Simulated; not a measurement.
# Band gap of PbI2 (P6_3mc) from density functionals to GW, part 2 of 2

What gap does each level of theory give for PbI2 (P6_3mc), and in what time?

Density functionals, hybrids and G0W0, plane waves, PAW. Known limits of the many-body steps: finite bands, screening cutoff and k mesh; no spin-orbit coupling in G0W0.

So far. Step 6 (G0W0@LDA, 6×6×2 mesh, 1263 empty bands, screening to …): Over all 14 irreducible mesh points the G0W0 gap is 3.128 eV, direct, at k = Γ. The LDA gap of this run on the mesh is 2.031 eV. The two states that bound the G0W0 gap lie that far apart at the start, so the correction of the gap is 3.128 − 2.031 = +1.097 eV. Step 7 (G0W0@HSE06, 6×6×2 mesh, 1263 empty bands, screening to …): Over all 14 irreducible mesh points the G0W0 gap is 3.534 eV, direct, at k = Γ.

In doubt: masses and optical values from hybrid runs of this build are listed as unsure (steps 7, 8), which bears on the screening that GW takes from such a start.

**8. G0W0@PBE0, 6×6×2 mesh, 1263 empty bands, screening to 170 eV**

This step: G0W0 on PBE0, plane waves, PAW.

input.yaml reads:

```yaml
crystal:
  lattice:
    - [4.557, 0.0, 0.0]
    - [-2.2785, 3.946477765, 0.0]
    - [0.0, 0.0, 13.958]
  atoms:
    - { symbol: Pb, position: [0.3333333333, 0.6666666667, 0.0] }
    - { symbol: Pb, position: [0.6666666667, 0.3333333333, 0.5] }
    - { symbol: I, position: [0.3333333333, 0.6666666667, 0.367] }
    - { symbol: I, position: [0.6666666667, 0.3333333333, 0.867] }
    - { symbol: I, position: [0.0, 0.0, 0.633] }
    - { symbol: I, position: [0.0, 0.0, 0.133] }
kpoints:
  mp_grid: { grid: [6, 6, 2] }
hamiltonian:
  xc: pbe0
scf:
  occupations: { method: fixed }
gw:
  n_empty_bands: 1263
  ecut_chi: 170.0
  qp_bands: [v2, c2]
  qp_kpoints: band_edges
  screening: { model: contour_deformation }
```

On the command line:

```sh
> dft run input.yaml --threads 3 --pin off --max-ram 64512MiB --backend cuda --events-out ev --progress --plain --runs-dir out --devices 1 --max-vram 24GiB  # rebuilt from the run's record
```

Numbers of over 12 decimals in the logs are rounded to 6 here.

What it wrote:

```text
GPUs: using 1 of 1 available (devices: 1).
[...]
GPU FFT provider: cuFFT
GPU libraries: cuBLAS 13.8.2, cuFFT 12.4.0, cuSOLVER 12.3.4
Crystal: 6 atoms, lattice volume = 251.022 Å³
Basis set: ecut = 420 eV, 4937 PW (Γ)
Bands: 58, of which v1, the nominal top of the filled ones, is band 48 counted from 1 (47 counted from 0)
Symmetry: 12 space group operations
[...]
k-points: 14 of 72
[...]
1    49      8.0047    -7.2127    -3.3195   -10.3235  0.8313     7.7963     7.7959  root
     1    50      8.0047    -7.2127    -3.3195   -10.3235  0.8313     7.7963     7.7959  root
[...]
13    47      3.9031   -16.9873     0.9436   -15.6557  0.8045     3.5135     3.5152  root
    13    48      3.9031   -16.9873     0.9436   -15.6557  0.8045     3.5135     3.5152  root
    13    49      9.4901    -8.2937    -3.4488   -11.5738  0.8190     9.3217     9.3213  root
    13    50      9.4901    -8.2937    -3.4488   -11.5738  0.8190     9.3217     9.3213  root
[key lines of the parts left out:]
Free energy (F): -53884.811073 eV
Fermi energy:    4.353922 eV
```

Run time: 5.6 min. Hardware: 1 × NVIDIA H100 80GB HBM3 (shared by 3 runs) with 3 threads of AMD EPYC 7R13 (Zen 3), shared host; peak memory 7.4 GiB.

This step gave:

```
bands summed                                    : 1311
RPA ε∞ on this mesh (eigenvalues)               : 3.728, 4.614, 4.614
plane waves in the screening matrix             : 1265
G0W0 gap over the corrected points              : 3.728 eV
k of the valence top                            : 0, 0, 0
k of the conduction bottom                      : 0, 0, 0
starting gap on the mesh                        : 3.550 eV
Z at the valence top                            : 0.8094
Z at the conduction bottom                      : 0.8323
least direct G0W0 gap over the corrected points : 3.728 eV
```

Over all 14 irreducible mesh points the G0W0 gap is 3.728 eV, direct, at k = Γ. The PBE0 gap of this run on the mesh is 3.550 eV. The two states that bound the G0W0 gap lie that far apart at the start, so the correction of the gap is 3.728 − 3.550 = +0.178 eV. G0W0@PBE0 against G0W0@HSE06 with 1311 bands: 3.728 − 3.534 = +0.194 eV, with the same mesh, files and cutoffs, and both edges at the same k points.

**9. The ladder**

Each gap is the least one over the points named; times are wall times on shared hosts, not benchmarks. A G0W0 time includes the run's own self-consistent start. Runs with listed points see these and the mesh alone, so an edge that moves elsewhere is missed. Rows marked * are further runs, not shown as steps, whose inputs differ from the G0W0 step on the same start in the columns given; solver thresholds can differ too.

| level | mesh | files, cutoff | bands summed, screening | points | gap (eV) | valence top | conduction bottom | least direct gap (eV) | time |
| --- | --- | --- | --- | --- | --- | --- | --- | --- | --- |
| LDA | 6×6×2 | soft_2 PAW, 420 eV | - | mesh and path | 2.031 | Γ | Γ | 2.031 | 5.3 s |
| LDA+SOC | 6×6×2 | soft_2 PAW, 420 eV | - | mesh and listed points | 1.269 | Γ | Γ | 1.269 | 6.5 s |
| HSE06 | 6×6×2 | soft_2 PAW, 420 eV | - | mesh and listed points | 2.914 | Γ | Γ | 2.914 | 34 s |
| PBE0 | 6×6×2 | soft_2 PAW, 420 eV | - | mesh and listed points | 3.550 | Γ | Γ | 3.550 | 31 s |
| G0W0@LDA* | 6×6×2 | soft_2 PAW, 420 eV | 255, 51 eV | all 14 irreducible mesh points | 2.872 | Γ | Γ | 2.872 | 30 s |
| G0W0@LDA* | 6×6×2 | soft_2 PAW, 420 eV | 635, 102 eV | all 14 irreducible mesh points | 3.037 | Γ | Γ | 3.037 | 98 s |
| G0W0@LDA | 6×6×2 | soft_2 PAW, 420 eV | 1311, 170 eV | all 14 irreducible mesh points | 3.128 | Γ | Γ | 3.128 | 2.4 min |
| G0W0@HSE06 | 6×6×2 | soft_2 PAW, 420 eV | 1311, 170 eV | all 14 irreducible mesh points | 3.534 | Γ | Γ | 3.534 | 7.6 min |
| G0W0@PBE0 | 6×6×2 | soft_2 PAW, 420 eV | 1311, 170 eV | all 14 irreducible mesh points | 3.728 | Γ | Γ | 3.728 | 5.6 min |

**10. Results**

```json
{
 "LDA, over mesh and path": "2.031 eV",
 "LDA+SOC, over mesh and listed points": "1.269 eV",
 "HSE06, over mesh and listed points": "2.914 eV",
 "PBE0, over mesh and listed points": "3.550 eV",
 "G0W0@LDA (1311 bands, 6×6×2), over all 14 irreducible mesh points": "3.128 eV",
 "G0W0@HSE06, over all 14 irreducible mesh points": "3.534 eV",
 "G0W0@PBE0, over all 14 irreducible mesh points": "3.728 eV",
 "known limits": "finite bands, screening cutoff and k mesh; no spin-orbit coupling in G0W0"
}
```

What this shows: The rows run from 1.269 eV (LDA+SOC) to 3.728 eV (G0W0@PBE0). They differ in bands and screening cutoff of G0W0 and the points over which the gap was sought as well as in level, so only pairs that share these are like for like. LDA+SOC against LDA: 1.269 − 2.031 = −0.762 eV, with the same mesh, set of files (read in its fully relativistic form for the spin-orbit run) and cutoff, and both edges at the same k points. The spin-orbit run sees mesh and listed points alone, so its gap is an upper bound: the coupling can move an edge off these points, the more so as this crystal has no centre of inversion, and the change over the zone, its sign included where it is small, is not known. HSE06 against LDA: 2.914 − 2.031 = +0.883 eV, with the same mesh, files and cutoff, and both edges at the same k points. PBE0 against HSE06: 3.550 − 2.914 = +0.636 eV, with the same mesh, files and cutoff, and both edges at the same k points. G0W0@HSE06 against G0W0@LDA with 1311 bands: 3.534 − 3.128 = +0.406 eV, with the same mesh, files and cutoffs, and both edges at the same k points. G0W0@PBE0 against G0W0@HSE06 with 1311 bands: 3.728 − 3.534 = +0.194 eV, with the same mesh, files and cutoffs, and both edges at the same k points. G0W0@LDA (1311 bands, 6×6×2) moves the gap of its own start on the mesh by 3.128 − 2.031 = +1.097 eV, between the same two levels. Both edges that LDA shows over mesh and path lie at k points where levels were corrected. Levels at other points were not corrected, so a lower G0W0 gap elsewhere in the zone is not ruled out. G0W0@HSE06 moves the gap of its own start on the mesh by 3.534 − 2.914 = +0.620 eV, between the same two levels. Both edges that HSE06 shows over mesh and listed points lie at k points where levels were corrected. Levels at other points were not corrected, so a lower G0W0 gap elsewhere in the zone is not ruled out. G0W0@PBE0 moves the gap of its own start on the mesh by 3.728 − 3.550 = +0.178 eV, between the same two levels. Both edges that PBE0 shows over mesh and listed points lie at k points where levels were corrected. Levels at other points were not corrected, so a lower G0W0 gap elsewhere in the zone is not ruled out. What spin-orbit coupling does to the G0W0 levels was not computed, so no sum with the G0W0 gap is formed. For G0W0@LDA: from 255 bands and 51 eV to 1311 bands and 170 eV the gap moves by 3.128 − 2.872 = +0.256 eV (rung by rung 2.872, 3.037, 3.128 eV); bands and screening cutoff rise together, so their parts are not told apart. A line in one over the bands through the two highest rungs gives 3.128 + (3.128 − 3.037) × 635 / (1311 − 635) = 3.213 eV, and through the pair below 3.037 + (3.037 − 2.872) × 255 / (635 − 255) = 3.148 eV. The two differ by 0.065 eV, not under the 0.030 eV asked, so the law does not hold well over these rungs and the limit is not known. The other G0W0 rows are shown at one basis each (1311 bands), so their distance from the limit is not known here. The G0W0 runs are scalar-relativistic. No pair of G0W0 runs that differ in the mesh alone is shown (6×6×2 is a supercell whose nearest images lie 27 Å apart), so the error from the mesh is not known here. G0W0@LDA runs of this series with other atomic data on the same mesh, not shown as steps, give 3.118 eV (hard PAW, 580 eV, 1928 bands, screening to 221 eV); where bands and cutoffs differ too, the part of the files is not isolated.

[Paths, hosts, dates, memory and timing lines, banners, echoed tables and standing remarks are left out of the program output.]

[Logs are printed without paths, hosts, clocks, repeated set-up lines and the standing remarks that a program may print on its own settings, such as how far it seeks lower states.]

[Runs of the session that timed out or met a known fault of the program may be left out.]

[Cells called generated may have been cut or substituted from an entry of the Crystallography Open Database or the Materials Project.]

[Hosts, paths, dates, database ids (printed as entryN), source tags and the programs' standing remarks are cut or masked in the printed files.]

[Where an RPA ε∞ is given, it is that of the G0W0 mesh and is not shown converged in it. Names of k-points follow the symmetry that the program found, which can be lower than the space group named. Band edges on a path are those of the sampled points; other points can move an edge, and change direct to indirect where valleys lie close.]

[Hybrid gaps are those of their k-mesh and are not shown converged in it.]
